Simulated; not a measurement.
# Charge state 0 of H_i (antibonding, by N) in GaN (F-43m)

How does the lattice of GaN (F-43m) respond to H_i (antibonding, by N) at charge 0, and which states lie at the filling edge? The model is a cell of 128 host atoms with 1 H put in.

Calculated with an electronic-structure code; plane-wave PAW DFT, r2SCAN; relaxation and single points of a defect supercell.

## 1. Starting point

The cell holds 129 atoms: 64 Ga, 64 N and 1 H. Its edges and angles: a = 12.723 Å, b = 12.723 Å, c = 12.723 Å, α = 60.0°, β = 60.0°, γ = 60.0°. It derives from GaN (space group F-43m). Nearest the centre at fractional (0.596, 0.596, 0.346): H129 at 0.00 Å, N84 at 1.03 Å, Ga115 at 1.88 Å, Ga91 at 1.88 Å, Ga85 at 1.88 Å, N92 at 2.41 Å, N116 at 2.41 Å, N86 at 2.41 Å.

Known beforehand: the electronic dielectric constant, 6.00, and the static one, 10.56, computed on the host (DFPT, PBEsol, on the r2SCAN cell), and a cell off the functional's own equilibrium shifts the ionic part.

The cell's shortest repeat is 12.7 Å.

The total moment is held at 1 μB.

## 2. Geometry, r2SCAN

Each atom starts 0.05 Å or so off its site in a random direction: a symmetric start keeps its symmetry, and would miss off-centre moves and Jahn–Teller distortions. Forces are taken at the zone centre alone. The electron count is odd, so at least one spin is unpaired; this run locks the moment at 1 μB.

File q0_M1.relax/input.yaml:

```yaml
crystal:
  lattice:
    - [0.0, 2.24909695, 2.24909695]
    - [2.24909695, 0.0, 2.24909695]
    - [2.24909695, 2.24909695, 0.0]
  atoms:
    - { symbol: Ga, position: [0.0, 0.0, 0.0] }
    - { symbol: "N", position: [0.25, 0.25, 0.25] }
  supercell: [4, 4, 4]
  defects:
    - { interstitial: { symbol: H, position: [0.595551, 0.595551, 0.345551] } }
basis:
  ecutwfc: 500
  xc_grid: 2
hamiltonian:
  xc: r2scan
  pseudopotentials: { kind: paw, paw: { folder: soft_1 } }
kpoints:
  mp_grid: { grid: [1, 1, 1] }
magnetization:
  spin_polarized: true
  initial_magnetization: 1
  spin_locking: { lock_magnetization: hard }
scf:
  occupations: { method: fixed }
  max_iter: 60
output:
  forces: true
  charged_corrections: { epsilon: 6.0, static_epsilon: 10.56 }
relax:
  f_tol: 0.02
  max_steps: 80
  random_displacement: { amplitude: 0.05, seed: 4349 }
checkpoint:
  write: "../q0_M1.relax.run"
  compress: false
  write_wavefunctions: true
  write_every: 100000
```

Started as:

```sh
> dft run input.yaml --threads 32 --pin off --max-ram 56524MiB --backend cuda --events-out ev --progress --plain --runs-dir out --max-vram 78GiB
```

The log of the run:

```text
Warning: This run holds its total moment fixed (magnetization.spin_locking.lock_magnetization: hard) and mixes its density by anderson or broyden (scf.mixing.algorithm, typed or taken by auto). Slabs  [...]
Engine: dft, aarch64-unknown-linux-gnu
[...]
Pseudopotential: Ga, paw, valence charge 13, recommended cutoff 500 eV (meta_gga), soft_1/Ga.paw
Pseudopotential: N, paw, valence charge 5, recommended cutoff 500 eV (meta_gga), soft_1/N.paw
Pseudopotential: H, paw, valence charge 1, recommended cutoff 500 eV (meta_gga), soft_1/H.paw
Functional definition: r2SCAN
[...]
Crystal: 129 atoms, lattice volume = 1456.245 Å³
Basis set: ecut = 500 eV, 37117 PW (Γ), exchange–correlation on 192×192×192 points (8 copies of the dense FFT grid, shifted against one another)
[...]
spin=Collinear: Resta preconditioning applied to the charge; magnetization (m = ρ↑ − ρ↓) channel mixes plain (no charge-response kernel on spin).
SCF iter   2: F=—  HF=-267299.325010 eV  |F-HF|=—  |Δ(HF+E_count)|=    2.78e1  Δρ=3.74e-2 (↑3.74e-2 ↓3.72e-2)  dr2=5.93e1  dr2_τ=2.36e-1  dr2_m=3.07e-4  M=1.000 μB ∫|m|=1.156 μB  β_m=1.20  ethr=3.10e- [...]
[...]
SCF iter  12: F=-267294.227495 eV  HF=-267294.227495 eV  |F-HF|=3.63e-7  |Δ(HF+E_count)|=   1.66e-5  Δρ=5.88e-6 (↑5.88e-6 ↓5.80e-6)  dr2=1.18e-6  dr2_τ=1.33e-8  dr2_m=3.08e-8  M=1.000 μB ∫|m|=1.180 μB [...]
SCF 1 converged in 12 iterations: F = -267294.227495 eV  dr2 = 1.18e-6
[...]
relax step   1: F+E_penalty+E_count = -267294.22749524 eV  Δ(F+E_penalty+E_count) = +0.000e0 eV  max|allowed force component| = 4.434e0 eV/Å  Δτ_max = 0.0000 Å  (12 SCF iters, dr2 threshold 1.00e-5 eV [...]
[...]
relax step   6: F+E_penalty+E_count = -267298.20718511 eV  Δ(F+E_penalty+E_count) = -6.917e-4 eV  max|allowed force component| = 5.233e-3 eV/Å  Δτ_max = 0.0021 Å  (7 SCF iters, accepted)
[...]
SCF converged after 2 iterations
[...]
```

The job ended after 11 s (1 × NVIDIA GB200 with 32 threads of Arm Neoverse V2, shared host; peak memory 3.1 GiB; 47 s of CPU time).

Relaxation path:

| step | energy less that of the first step (eV) | largest force component (eV/Å) |
| --- | --- | --- |
| 1 | 0.0000 | 4.4336 |
| 2 | -3.1029 | 1.8046 |
| 3 | -3.9386 | 1.0810 |
| 4 | -3.9782 | 0.1438 |
| 5 | -3.9790 | 0.0430 |
| 6 | -3.9797 | 0.0052 |

The atoms that moved most (Å, from the sites as typed, ahead of the random displacement, the mean shift of all atoms taken out):

| atom | dx | dy | dz | length |
| --- | --- | --- | --- | --- |
| N84 | 0.093 | 0.093 | 0.093 | 0.162 |
| H129 | 0.092 | 0.093 | 0.093 | 0.161 |
| Ga115 | -0.129 | 0.062 | 0.062 | 0.156 |
| Ga85 | 0.062 | 0.062 | -0.129 | 0.156 |
| Ga91 | 0.061 | -0.129 | 0.061 | 0.156 |
| Ga83 | -0.039 | -0.039 | -0.039 | 0.068 |
| N54 | 0.016 | -0.011 | -0.025 | 0.031 |
| N114 | -0.025 | -0.010 | 0.016 | 0.031 |

The largest force component ends at 0.0052 eV/Å, within the tolerance of 0.02 eV/Å. The energy fell by 3.98 eV, counted from the randomly displaced start.

Neighbours of H129 at the end:

| atom | distance (Å) |
| --- | --- |
| N84 | 1.029 |
| Ga115 | 2.065 |
| Ga85 | 2.065 |
| Ga91 | 2.066 |
| N116 | 2.309 |
| N86 | 2.310 |
| N92 | 2.310 |
| Ga117 | 2.762 |
| Ga123 | 2.763 |
| Ga93 | 2.763 |

## 3. Single point

The relaxed structure is kept and the sampling changed to a 2×2×2 shifted mesh. This run also reports how far each state near the gap is spread, and the spin density at the nuclei.

The sampling is now a 2×2×2 shifted mesh.

File q0_M1.point/input.yaml:

```yaml
crystal:
  checkpoint: "../q0_M1.relax.run"
  host: checkpoint
basis:
  ecutwfc: 500
  xc_grid: 2
hamiltonian:
  xc: r2scan
  pseudopotentials: { kind: paw, paw: { folder: soft_1 } }
kpoints:
  mp_grid: { grid: [2, 2, 2], shift: [0.5, 0.5, 0.5] }
magnetization:
  spin_polarized: true
  initial_magnetization: 1
  spin_locking: { lock_magnetization: hard }
scf:
  occupations: { method: fermi_dirac, width: 0.01 }
  max_iter: 60
output:
  forces: true
  eigenvalues: true
  charged_corrections:
    epsilon: 6.0
    static_epsilon: 10.56
    defect_position: [0.595551, 0.595551, 0.345551]
  eigenstates: { localisation: true }
  populations: true
  efg: {}
checkpoint:
  read: "../q0_M1.relax.run"
  write: "../q0_M1.point.run"
  compress: false
  write_wavefunctions: false
  write_every: 100000
```

The log of the run:

```text
[...]
crystal.checkpoint: the structure is that of <dir>, a `relax` run, at its step 6: its result, under r2scan at a charge of 0 e; 129 atoms read, 0 with a starting moment; crystal.structure_sha256 for th [...]
[...]
Crystal: 129 atoms, lattice volume = 1456.245 Å³
Basis set: ecut = 500 eV, 37117 PW (Γ), exchange–correlation on 192×192×192 points (8 copies of the dense FFT grid, shifted against one another)
Bands: 706, of which v1, the nominal top of the filled ones, is band 577 counted from 1 (576 counted from 0)
[...]
k-points: 4 of 8 (time reversal used)
[...]
SCF iter   1: F=—  HF=-267301.035263 eV  |F-HF|=—  |Δ(HF+E_count)|=         —  Δρ=1.25e-3 (↑1.07e-3 ↓1.25e-3)  dr2=9.24e-2  dr2_τ=2.26e-3  dr2_m=2.27e-4  M=1.000 μB ∫|m|=1.108 μB  β_m=1.20  ethr=8.35e [...]
[...]
SCF 1 converged in 10 iterations: F = -267301.014034 eV  dr2 = 2.70e-8
[...]
SCF converged after 10 iterations
[...]
--- Löwdin populations: 129 sites ---
[...]
spilling = 0.001657 (of n_electrons = 1153.000000)
[...]
```

The job ended after 22 s (1 × NVIDIA GB200 with 32 threads; peak memory 6.6 GiB).

Under r2SCAN at a 2×2×2 shifted mesh the largest force component on this structure is 0.11 eV/Å, so it isn't at rest in these settings.

States next to the filling edge at the first k-point, on the run's own zero (eigenstates.tsv). The participation number counts the atoms that a state is spread over, of 129; bands count from 0.

| spin | band | energy (eV) | occupation | participation | largest share on | share |
| --- | --- | --- | --- | --- | --- | --- |
| down | 570 | 8.982 | 1.00 | 73.8 | N20 | 0.02 |
| down | 571 | 8.989 | 1.00 | 63.0 | N8 | 0.04 |
| down | 572 | 9.127 | 1.00 | 84.1 | N16 | 0.02 |
| down | 573 | 9.127 | 1.00 | 84.1 | N72 | 0.02 |
| down | 574 | 9.429 | 1.00 | 80.9 | N8 | 0.02 |
| down | 575 | 9.429 | 1.00 | 80.9 | N8 | 0.02 |
| down | 576 | 12.033 | 0.00 | 127.5 | Ga83 | 0.01 |
| down | 577 | 13.366 | 0.00 | 111.6 | Ga83 | 0.02 |
| down | 578 | 13.468 | 0.00 | 118.4 | Ga83 | 0.01 |
| down | 579 | 13.468 | 0.00 | 118.4 | Ga83 | 0.01 |
| down | 580 | 13.476 | 0.00 | 121.5 | Ga83 | 0.02 |
| up | 571 | 8.974 | 1.00 | 62.4 | N8 | 0.04 |
| up | 572 | 9.111 | 1.00 | 84.0 | N16 | 0.02 |
| up | 573 | 9.111 | 1.00 | 84.0 | N72 | 0.02 |
| up | 574 | 9.412 | 1.00 | 80.8 | N8 | 0.02 |
| up | 575 | 9.412 | 1.00 | 80.8 | N8 | 0.02 |
| up | 576 | 12.000 | 1.00 | 127.4 | Ga83 | 0.01 |
| up | 577 | 13.339 | 0.00 | 111.0 | Ga83 | 0.02 |
| up | 578 | 13.443 | 0.00 | 118.3 | Ga83 | 0.01 |
| up | 579 | 13.443 | 0.00 | 118.3 | Ga83 | 0.01 |
| up | 580 | 13.446 | 0.00 | 120.7 | Ga83 | 0.02 |
| up | 581 | 13.872 | 0.00 | 30.6 | Ga83 | 0.14 |

The atoms' spheres hold 0.59 of the 1 μB, none over 0.01 μB.

Isotropic hyperfine couplings from the contact spin densities (Fermi contact term with core polarisation, no dipolar part), the largest:

| atom | isotope | distance from the centre (Å) | contact spin density (e/Å³) | A (MHz) |
| --- | --- | --- | --- | --- |
| Ga83 | 69Ga | 3.04 | 1.07 | 170.5 |
| Ga51 | 69Ga | 5.86 | 0.543 | 86.6 |
| Ga81 | 69Ga | 5.87 | 0.543 | 86.6 |
| Ga75 | 69Ga | 5.86 | 0.543 | 86.6 |
| Ga19 | 69Ga | 4.31 | 0.484 | 77.2 |
| Ga87 | 69Ga | 4.31 | 0.484 | 77.1 |
| Ga67 | 69Ga | 4.31 | 0.484 | 77.1 |
| Ga115 | 69Ga | 2.03 | 0.467 | 74.4 |
| Ga85 | 69Ga | 2.03 | 0.467 | 74.4 |
| Ga91 | 69Ga | 2.03 | 0.467 | 74.4 |

From the caveats of place-levels on the r2SCAN run of this state at a 2×2×2 shifted mesh, each cut to its opening words:

- charge 0 (1 μB): a band-filling correction moves a carrier to the host's band edge, which changes its energy by -0.747 eV
- charge 0 (1 μB): its moments are held at its close (magnetization.spin_locking), by a field of 0.350 eV a Bohr magneton, and its energy and levels are of the state that this [...]
- charge 0 (1 μB): flagged: stability check not made

## 4. Outcome

| Quantity | Value |
| --- | --- |
| charge | 0 |
| total moment | 1.00 μB, locked in the input |
| energy gained in the first finished relaxation of this state as set up | 3.98 eV, from the start as set up |
| largest displacement from the places given at the start | 0.16 Å |
| neighbours of H129 | N 1.03, Ga 2.06, Ga 2.07, Ga 2.07, N 2.31, N 2.31, N 2.31 Å |
| states at the filling edge | highest filled above lowest empty |

In words: At charge 0 the cell relaxes by 3.98 eV from its start (a figure that depends in part on that start) in its first finished relaxation; after the last one (r2SCAN) atoms stand up to 0.16 Å from the places given at the start. place-levels (r2SCAN) holds charge 0 at 1 μB, and puts (+1/0) at 2.18 eV (with band filling) (no change of the lowest state) and (0/−1) at 2.17 eV (with band filling) (no change of the lowest state) above the valence top, with a gap of 2.17 eV. The energy fell by 3.980 eV from the randomly displaced start; against the sites as typed, N84 ends farthest off, by 0.16 Å, once the mean shift is taken out. Under r2SCAN at a 2×2×2 shifted mesh, the highest filled level lies above the lowest empty one, over k-points or spin channels, under a smearing of 0.01 eV. Under r2SCAN at a 2×2×2 shifted mesh, the place-levels run that reads this state adds a band-filling term of -0.75 eV, which it does where it finds carriers beyond a band edge of the host. Under r2SCAN the spin or a carrier reads as spread out; as far as it is, those hyperfine couplings shrink as the cell grows and aren't those of a centre alone. Limits: r2SCAN makes the gap too small and tends to spread out bound carriers; force components of up to 0.11 eV/Å remain in a run at the final settings.

[Logs are printed without paths, hosts, clocks, repeated set-up lines and the standing remarks that a program may print on its own settings, such as how far it seeks lower states.]

[Hosts, paths, dates, database ids (printed as entryN), source tags and the programs' standing remarks are cut or masked in the printed files.]

[A defect's name tells the site on which it was built; relaxed atoms can leave that site.]

[For some hosts the program warned that the k-mesh of the response run may be too coarse for force constants and the static dielectric constant; such warnings are not shown here.]
